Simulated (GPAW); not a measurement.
**Si K-edge XANES of CaSi2 (P-3m1)**

What does one-electron theory with a core hole give for the Si K edge of CaSi2 (P-3m1)?

Program: GPAW 26.7.0. Level of theory: X-ray absorption from dipole matrix elements to empty bands, plane-wave PAW LDA. Results are calculated unless marked as measured.

## (1) The starting structure

Symmetry: P-3m1, No. 164, trigonal system. The conventional cell has a = 3.850 Å, b = 3.850 Å, c = 5.200 Å, α = 90.00°, β = 90.00°, γ = 120.00°. Nearest to Ca lie 6 Si at 3.04 Å. Nearest to Si lie 3 Si at 2.45 Å and 3 Ca at 3.04 Å. Farther neighbours are not listed.

## (2) Ground state of the crystal

A plain self-consistent run shows whether there is a gap, which decides the set-up of the core-hole run.

scf.py

```python
import numpy as np
from ase import Atoms
from ase.parallel import parprint, paropen
from gpaw import GPAW, PW, FermiDirac, Mixer, MixerDif, setup_paths
from gpaw.test import gen
setup_paths.insert(0, '.')
gen('Si', name='nch1s', xcname='LDA', corehole=(1, 0, 0), write_xml=True)
from gpaw.mpi import world
world.barrier()

atoms = Atoms('CaSi2',
    cell=[[3.85, 0, 0],
     [-1.925, 3.3341978, 0],
     [0, 0, 5.2]],
    scaled_positions=[[0, 0, 0],
     [0.66666667, 0.33333333, 0.6],
     [0.33333333, 0.66666667, 0.4]],
    pbc=True)
atoms.calc = calc = GPAW(legacy_gpaw=True, mode=PW(430, force_complex_dtype=True), xc='LDA', setups={1: 'nch1s'},
    kpts={'size': (7, 7, 5), 'gamma': True}, occupations=FermiDirac(0.05),
    charge=0, mixer=Mixer(0.1, 5, 50), maxiter=150,
    convergence={'density': 0.0001, 'eigenstates': 1e-6}, txt='scf.txt')
energy = atoms.get_potential_energy() + calc.get_reference_energy()
ef = calc.get_fermi_level()
out = dict(energy=energy, fermi=ef, forces=atoms.get_forces().tolist())
parprint(f'all-electron energy {energy:.4f} eV, Fermi level {ef:.4f} eV')
ev = np.array([[calc.get_eigenvalues(k, s) for k in range(len(calc.get_ibz_k_points()))] for s in range(calc.get_number_of_spins())])
out['homo'], out['lumo'], out['counts'] = ev[ev < ef].max(), ev[ev > ef].min(), sorted(set((ev < ef).sum((0, 2)).tolist()))
out['filled'] = (ev[:, 0] < ef).sum(1).tolist()
import json
with paropen('out.json', 'w') as f:
    json.dump(out, f)
```

Command:

```
OMP_NUM_THREADS=1 mpirun -n 4 gpaw python scf.py
```

Numbers of over 12 decimals in the logs are rounded to 6 here.

Output:

```text
Input parameters:
  convergence: {density: 0.0001,
                eigenstates: 1e-06}
  kpts: {gamma: True,
         size: (7, 7, 5)}
  maxiter: 150
  mixer: {backend: pulay,
          beta: 0.1,
          method: separate,
          nmaxold: 5,
          weight: 50}
  mode: {ecut: 430.0,
         force_complex_dtype: True,
         name: pw}
  occupations: {fixmagmom: False,
                name: fermi-dirac,
                width: 0.05}
  setups: {1: nch1s}

Initialize ...

[... PAW data sets ...]

Reference energy: -34183.839229  # eV

Spin-paired calculation

[... convergence settings ...]
Symmetries present (total): 2
  [... symmetry matrices ...]

245 k-points: 7 x 7 x 5 Monkhorst-Pack grid
72 k-points in the irreducible part of the Brillouin zone
       k-points in crystal coordinates                weights
   0:     0.00000000    0.00000000    0.00000000          1/245
   1:     0.00000000    0.00000000    0.20000000          2/245
   2:     0.00000000    0.00000000    0.40000000          2/245
   3:     0.00000000    0.14285714   -0.40000000          2/245
   4:     0.00000000    0.14285714   -0.20000000          2/245
   5:     0.00000000    0.14285714    0.00000000          2/245
   6:     0.00000000    0.14285714    0.20000000          2/245
   7:     0.00000000    0.14285714    0.40000000          2/245
   8:     0.00000000    0.28571429   -0.40000000          2/245
   9:     0.00000000    0.28571429   -0.20000000          2/245
          ...
  71:     0.42857143    0.42857143    0.40000000          4/245

Wave functions: Plane wave expansion
  Cutoff energy: 430.000 eV
  Number of coefficients (min, max): 1339, 1385
  Pulay-stress correction: 0.000000 eV/Ang^3 (de/decut=0.000000)
  Using FFTW library
  Wavefunction extrapolation:
    Improved wavefunction reuse through dual PAW basis

Occupation numbers: Fermi-Dirac:
  width: 0.0500  # eV

Eigensolver
   Davidson(niter=2)

Densities:
  Coarse grid: 20*20*25 grid
  Fine grid: 40*40*50 grid
  Total Charge: 0.000000

Density mixing:
  Method: separate
  Backend: pulay
  Linear mixing parameter: 0.1
  old densities: 5
  Width of damping distribution: 1.1
  Damping of long wavelength oscillations: 50

[... Hamiltonian set-up ...]
Number of atoms: 3
Number of atomic orbitals: 13
Number of bands in calculation: 13
Number of valence electrons: 18
Bands to converge: occupied

... initialized

Initializing position-dependent things.

Density initialized from atomic densities
Creating initial wave functions:
  13 bands from LCAO basis set

         Si  Si

       Ca

Atomic positions and initial magnetic moments

Positions:
   0 Ca     0.000000    0.000000    0.000000    ( 0.0000,  0.0000,  0.0000)
   1 Si     1.925000    1.111399    3.120000    ( 0.0000,  0.0000,  0.0000)
   2 Si    -0.000000    2.222799    2.080000    ( 0.0000,  0.0000,  0.0000)

Unit cell:
           periodic     x           y           z      points  spacing
  1. axis:    yes    3.850000    0.000000    0.000000    20     0.1667
  2. axis:    yes   -1.925000    3.334198    0.000000    20     0.1667
  3. axis:    yes    0.000000    0.000000    5.200000    25     0.2080

  Lengths:   3.850000   3.850000   5.200000
  Angles:   90.000000  90.000000 120.000000

Effective grid spacing dv^(1/3) = 0.1883

iter:   1   -15.217369
iter:   2   -15.319558   -0.79  -1.07
iter:   3   -15.307913   -1.25  -1.14
iter:   4   -15.363443   -1.45  -1.30
iter:   5   -15.321620   -2.77  -1.76
iter:   6   -15.316979   -3.38  -2.09
iter:   7   -15.315931c  -3.73  -2.25
iter:   8   -15.315115c  -4.00  -2.53
iter:   9   -15.315029c  -4.26  -2.89
iter:  10   -15.315008c  -5.37  -3.07
iter:  11   -15.315014c  -5.59  -3.75
iter:  12   -15.315009c  -6.29c -3.54
iter:  13   -15.315009c  -7.48c -4.19c

Converged after 13 iterations.

Dipole moment: (0.000000, -0.000000, 0.000000) |e|*Ang

Energy contributions relative to reference atoms: (reference = -34183.839229)

Kinetic:        +10.769696
Potential:       -6.783689
External:        +0.000000
XC:             -18.685733
Entropy (-ST):   -0.004966
Local:           -0.612801
SIC:             +0.000000
--------------------------
Free energy:    -15.317492
Extrapolated:   -15.315009

Showing only first 2 kpts
 Kpt  Band  Eigenvalues  Occupancy
  0     7      4.93764    2.00000
  0     8      4.93764    2.00000
  0     9      7.72204    0.00000
  0    10      8.37240    0.00000

  1     7      5.03352    2.00000
  1     8      5.03352    2.00000
  1     9      7.64862    0.00000
  1    10      7.64862    0.00000

Fermi level: 5.99837

No gap
No difference between direct/indirect transitions

Forces in eV/Ang:
  0 Ca    0.00000   -0.00000    0.00000
  1 Si    0.00000   -0.00000   -0.85762
  2 Si    0.00000    0.00000    0.85762
Scalar-relativistic atomic LDA calculation for Si (Silicon, Z=14)
Core hole in 1s state (1s occupation: 2.0)
450 radial gridpoints.
|------------------------------------------------|
|------------------------------------------------|
[... the atom generator's iteration count ...]

Energy contributions:
-------------------------
Kinetic:     +289.200818
XC:           -19.595459
Potential:   -558.407745
-------------------------
Total:       -288.802385

state      eigenvalue         ekin         rmax
-----------------------------------------------
1s^2.0 :   -65.348349    92.179850        0.073
2s^2.0 :    -5.098251    13.047377        0.456
2p^6.0 :    -3.513548    12.237934        0.387
3s^2.0 :    -0.399754     1.628943        1.773
3p^2.0 :    -0.152955     1.030438        2.146
-----------------------------------------------
(units: Bohr and Hartree)

Generating PAW setup
Kinetic energy of the core from tauc = 284.492433
Cutoffs:
rc(s)=2.000
rc(p)=2.000
rc(d)=2.000
rc(vbar)=1.800
rc(comp)=2.000
rc(nct)=2.000

Kinetic energy of the core states: 283.882055
Charge: 0.0
Core electrons: 10.0
Valence electrons: 4.0
Pseudo-core charge: 0.185992
Shape function alpha=2.500
Pseudo-electron charge 4.425116
state    eigenvalue         norm
--------------------------------
3s(2) :    -0.399754     1.114161
*s    :     0.600246
3p(2) :    -0.152955     1.005401
*p    :     0.847045
*d    :     0.000000
--------------------------------

Diagonalizing with gridspacing h=0.050

state   all-electron     PAW
-------------------------------
3s:      -0.399754    -0.399911
3p:      -0.152955    -0.153089
*d:                    0.032715
*f:                    0.069217
-------------------------------
all-electron energy -34199.1542 eV, Fermi level 5.9984 eV
```

Elapsed: 5 s, on 4 MPI ranks of Intel Xeon 6975P-C (Granite Rapids), shared host; peak memory 0.18 GiB; 19 s of CPU time.

The mesh shows no gap, so the system is treated as a metal and the core electron is put at the Fermi level (neutral cell).

## (3) Spectrum without a core hole, Si atom 2

This cheap baseline ignores the attraction of the hole: it shows the absorber's empty states as they are in the ground state. The data set with a hole of occupation 0 only carries the core orbital.

The absorber has 3 Si at 2.45 Å and 3 Ca at 3.04 Å (distorted octahedral, site symmetry 3m).

xas.py

```python
import numpy as np
from ase import Atoms
from ase.parallel import parprint, paropen
from gpaw import GPAW, PW, FermiDirac, Mixer, MixerDif, setup_paths
from gpaw.test import gen
setup_paths.insert(0, '.')
gen('Si', name='nch1s', xcname='LDA', corehole=(1, 0, 0), write_xml=True)
from gpaw.mpi import world
world.barrier()

atoms = Atoms('CaSi2',
    cell=[[3.85, 0, 0],
     [-1.925, 3.3341978, 0],
     [0, 0, 5.2]],
    scaled_positions=[[0, 0, 0],
     [0.66666667, 0.33333333, 0.6],
     [0.33333333, 0.66666667, 0.4]],
    pbc=True)
atoms.calc = calc = GPAW(legacy_gpaw=True, mode=PW(430, force_complex_dtype=True), xc='LDA', setups={1: 'nch1s'},
    kpts={'size': (10, 10, 7), 'gamma': True}, occupations=FermiDirac(0.1),
    charge=0, mixer=Mixer(0.1, 5, 50), maxiter=150,
    convergence={'density': 0.0001, 'eigenstates': 1e-6}, txt='scf.txt')
energy = atoms.get_potential_energy() + calc.get_reference_energy()
ef = calc.get_fermi_level()
out = dict(energy=energy, fermi=ef, forces=atoms.get_forces().tolist())
parprint(f'all-electron energy {energy:.4f} eV, Fermi level {ef:.4f} eV')
ev = np.array([[calc.get_eigenvalues(k, s) for k in range(len(calc.get_ibz_k_points()))] for s in range(calc.get_number_of_spins())])
out['homo'], out['lumo'], out['counts'] = ev[ev < ef].max(), ev[ev > ef].min(), sorted(set((ev < ef).sum((0, 2)).tolist()))
out['filled'] = (ev[:, 0] < ef).sum(1).tolist()

from ase.units import Ha
from gpaw.xas import dipole_matrix_elements
nb = int(calc.get_number_of_electrons() / 2) + 43
top, nb = nb, nb + 8 + nb // 12
nscf = calc.fixed_density(kpts={'size': (8, 8, 5), 'gamma': True}, nbands=nb,
    convergence={'bands': top, 'eigenstates': 5e-3}, maxiter=60, txt='nscf.txt')
cell = atoms.cell.array
ops = [cell.T @ U.T @ np.linalg.inv(cell.T) for U in nscf.wfs.kd.symmetry.op_scc]
E = np.arange(-25, 34, 0.1)
fwhm = np.interp(E, [4, 25], [0.9, 3.5])
Y, X, zero, highest = 0, 0, 1e9, 1e9
for spin in range(nscf.get_number_of_spins()):
    wfs = nscf.wfs
    mine = wfs.bd.get_slice()  # this rank's bands
    A = dipole_matrix_elements(wfs.setups[1])
    eps = np.zeros((wfs.kd.nibzkpts, nb))
    d = np.zeros((3, A.shape[1], wfs.kd.nibzkpts, nb), complex)
    for kpt in wfs.kpt_u:
        if kpt.s == spin and 1 in kpt.P_ani:
            eps[kpt.k, mine] = kpt.eps_n * Ha
            d[:, :, kpt.k, mine] = (kpt.weight * wfs.nspins / 2) ** 0.5 * np.inner(A, kpt.P_ani[1])
    world.sum(eps)
    world.sum(d)
    T = np.einsum('amkn,bmkn->abkn', d, d.conj()).real
    T = sum(np.einsum('ai,ijkn,bj->abkn', R, T, R) for R in ops) / len(ops)
    empty = eps > ef
    zero, highest = min(zero, eps[empty].min()), min(highest, eps[:, top - 1].min())
    lines = [(eps, T, empty)] if spin == 0 else lines + [(eps, T, empty)]
for eps, T, empty in lines:
    f = np.einsum('aakn->akn', T).reshape(3, -1)
    x = eps.ravel() - zero
    w = np.interp(x, E, fwhm) / 2.35482
    g = np.exp(-0.5 * ((E[:, None] - x) / w) ** 2) / (w * (2 * np.pi) ** 0.5)
    Y = Y + (f * empty.ravel()) @ g.T
    X = X + (f * ~empty.ravel()) @ g.T
out.update(E=E.round(2).tolist(), xas=Y.tolist(), xes=X.tolist(), zero=zero, valid=highest - zero, nk=len(eps), nb=nb)
for i in range(0, len(E), 10):
    parprint(f'{E[i]:7.2f}', *(f'{v:10.3e}' for v in Y[:, i]))
import json
with paropen('out.json', 'w') as f:
    json.dump(out, f)
```

Command:

```
OMP_NUM_THREADS=1 mpirun -n 4 gpaw python xas.py
```

Output:

```text
Input parameters:
  convergence: {density: 0.0001,
                eigenstates: 1e-06}
  kpts: {gamma: True,
         size: (10, 10, 7)}
  maxiter: 150
  mixer: {backend: pulay,
          beta: 0.1,
          method: separate,
          nmaxold: 5,
          weight: 50}
  mode: {ecut: 430.0,
         force_complex_dtype: True,
         name: pw}
  occupations: {fixmagmom: False,
                name: fermi-dirac,
[...]
*p    :     0.847045
*d    :     0.000000
--------------------------------

Diagonalizing with gridspacing h=0.050

state   all-electron     PAW
-------------------------------
3s:      -0.399754    -0.399911
3p:      -0.152955    -0.153089
*d:                    0.032715
*f:                    0.069217
-------------------------------
all-electron energy -34199.1653 eV, Fermi level 5.9986 eV
[...]
32.00  4.330e-06  4.330e-06  5.009e-06
  33.00  3.972e-06  3.972e-06  4.707e-06
[key lines of the parts left out:]
Converged after 14 iterations.
Dipole moment: (0.000000, -0.000000, 0.000000) |e|*Ang
Free energy:    -15.332005
Fermi level: 5.99860
```

Wall time 17 s (4 MPI ranks); peak memory 0.3 GiB.

The Si K spectrum, Si atom 2, no core hole (energy from the lowest empty level; intensity scaled to a mean of 1 over the first 20 eV; polarised curves are means over the symmetry-equivalent atoms):

```csv
E (eV),isotropic,ε ⊥ c,ε ∥ c
-2.00,0.00,0.00,0.00
-1.25,0.00,0.00,0.00
-0.50,0.03,0.02,0.07
0.25,0.29,0.26,0.35
1.00,0.91,0.97,0.79
1.75,1.40,1.40,1.40
2.50,1.03,1.08,0.94
3.25,0.80,0.89,0.62
4.00,1.01,1.08,0.88
4.75,1.01,1.02,0.99
5.50,1.19,1.07,1.42
6.25,1.13,0.96,1.49
7.00,1.13,1.04,1.29
7.75,1.16,1.13,1.22
8.50,1.10,1.09,1.13
9.25,1.10,1.14,1.01
10.00,1.08,1.19,0.87
10.75,1.20,1.33,0.94
11.50,1.21,1.30,1.05
12.25,1.05,1.07,1.01
13.00,0.94,0.94,0.94
13.75,0.95,0.97,0.92
14.50,0.96,0.97,0.93
15.25,0.93,0.92,0.94
16.00,0.88,0.87,0.90
16.75,0.84,0.85,0.83
17.50,0.84,0.86,0.79
18.25,0.86,0.90,0.79
19.00,0.88,0.93,0.79
19.75,0.90,0.95,0.78
20.50,0.91,0.97,0.79
21.25,0.92,0.98,0.82
22.00,0.93,0.96,0.88
22.75,0.91,0.90,0.93
23.50,0.87,0.83,0.96
24.25,0.81,0.74,0.95
25.00,0.75,0.67,0.90
25.75,0.72,0.65,0.85
26.50,0.71,0.66,0.82
27.25,0.74,0.71,0.80
28.00,0.78,0.77,0.79
28.75,0.81,0.82,0.80
```

Main maxima below 24 eV (height): 1.8 eV (1.41), 4.3 eV (1.06), 5.7 eV (1.21), 7.5 eV (1.17), 11.2 eV (1.24) and 14.3 eV (0.96). A K edge sees empty p states on the absorber.

The same matrix elements for filled bands give the Si K emission of Si atom 2 (ground-state approximation; energy from the lowest empty level, largest value 1):

```csv
E (eV),emission
-24.00,0.00
-23.25,0.00
-22.50,0.00
-21.75,0.00
-21.00,0.00
-20.25,0.00
-19.50,0.00
-18.75,0.00
-18.00,0.00
-17.25,0.00
-16.50,0.00
-15.75,0.00
-15.00,0.00
-14.25,0.00
-13.50,0.00
-12.75,0.00
-12.00,0.00
-11.25,0.01
-10.50,0.03
-9.75,0.05
-9.00,0.06
-8.25,0.04
-7.50,0.11
-6.75,0.12
-6.00,0.13
-5.25,0.12
-4.50,0.40
-3.75,0.80
-3.00,0.92
-2.25,1.00
-1.50,0.81
-0.75,0.29
0.00,0.04
0.75,0.00
1.50,0.00
2.25,0.00
3.00,0.00
```

Emission maxima: -2.2 eV (1.00).

## (4) Supercell without a hole, the energy reference

The photon energy needs a difference of total energies, so the cell and mesh of the coming hole run are first run without a hole.

scf.py: that of step 2 with these lines changed.

```diff
@@ -10,12 +10,18 @@
 
-atoms = Atoms('CaSi2',
-    cell=[[3.85, 0, 0],
-     [-1.925, 3.3341978, 0],
-     [0, 0, 5.2]],
+atoms = Atoms('Ca3Si6',
+    cell=[[3.85, 0, 5.2],
+     [-1.925, 3.3341978, 5.2],
+     [-1.925, -3.3341978, 5.2]],
     scaled_positions=[[0, 0, 0],
-     [0.66666667, 0.33333333, 0.6],
-     [0.33333333, 0.66666667, 0.4]],
+     [0.33333333, 0.33333333, 0.33333333],
+     [0.66666667, 0.66666667, 0.66666667],
+     [0.53333333, 0.2, 0.86666667],
+     [0.86666667, 0.53333333, 0.2],
+     [0.2, 0.86666667, 0.53333333],
+     [0.13333333, 0.46666667, 0.8],
+     [0.46666667, 0.8, 0.13333333],
+     [0.8, 0.13333333, 0.46666667]],
     pbc=True)
-atoms.calc = calc = GPAW(legacy_gpaw=True, mode=PW(430, force_complex_dtype=True), xc='LDA', setups={1: 'nch1s'},
-    kpts={'size': (7, 7, 5), 'gamma': True}, occupations=FermiDirac(0.05),
+atoms.calc = calc = GPAW(legacy_gpaw=True, mode=PW(430, force_complex_dtype=True), xc='LDA', setups={3: 'nch1s'},
+    kpts={'size': (4, 4, 4), 'gamma': True}, occupations=FermiDirac(0.1),
     charge=0, mixer=Mixer(0.1, 5, 50), maxiter=150,
```

Command:

```
OMP_NUM_THREADS=1 mpirun -n 4 gpaw python scf.py
```

Output:

```text
Input parameters:
  convergence: {density: 0.0001,
                eigenstates: 1e-06}
  kpts: {gamma: True,
         size: (4, 4, 4)}
  maxiter: 150
  mixer: {backend: pulay,
          beta: 0.1,
          method: separate,
          nmaxold: 5,
          weight: 50}
  mode: {ecut: 430.0,
         force_complex_dtype: True,
         name: pw}
  occupations: {fixmagmom: False,
                name: fermi-dirac,
[...]
3s(2) :    -0.399754     1.114161
*s    :     0.600246
3p(2) :    -0.152955     1.005401
*p    :     0.847045
*d    :     0.000000
--------------------------------

Diagonalizing with gridspacing h=0.050

state   all-electron     PAW
-------------------------------
3s:      -0.399754    -0.399911
3p:      -0.152955    -0.153089
*d:                    0.032715
*f:                    0.069217
-------------------------------
all-electron energy -102597.4842 eV, Fermi level 5.9839 eV
[key lines of the parts left out:]
Converged after 14 iterations.
Dipole moment: (0.000000, -0.000000, 0.000000) |e|*Ang
Free energy:    -45.985310
Fermi level: 5.98392
```

Elapsed: 15 s, on 4 MPI ranks; peak memory 0.26 GiB.

Reference energy: -102597.484 eV with the cores included.

[end of part 1 of 3]

[Banner, clock and machine lines of the logs are left out without a mark of their own.]

[Logs are printed without paths, hosts, clocks, repeated set-up lines and the standing remarks that a program may print on its own settings, such as how far it seeks lower states.]

[Hosts, paths, dates, database ids (printed as entryN), source tags and the programs' standing remarks are cut or masked in the printed files.]

[Lists of maxima count a maximum above −3 eV only where it reaches 4 % of the highest in the window and stands out from its surroundings by 2 % of it (1.5 % where it reaches 55 %); shoulders and weaker maxima are passed over, and of the rest the first, up to two pre-edge ones and the few strongest are named.]
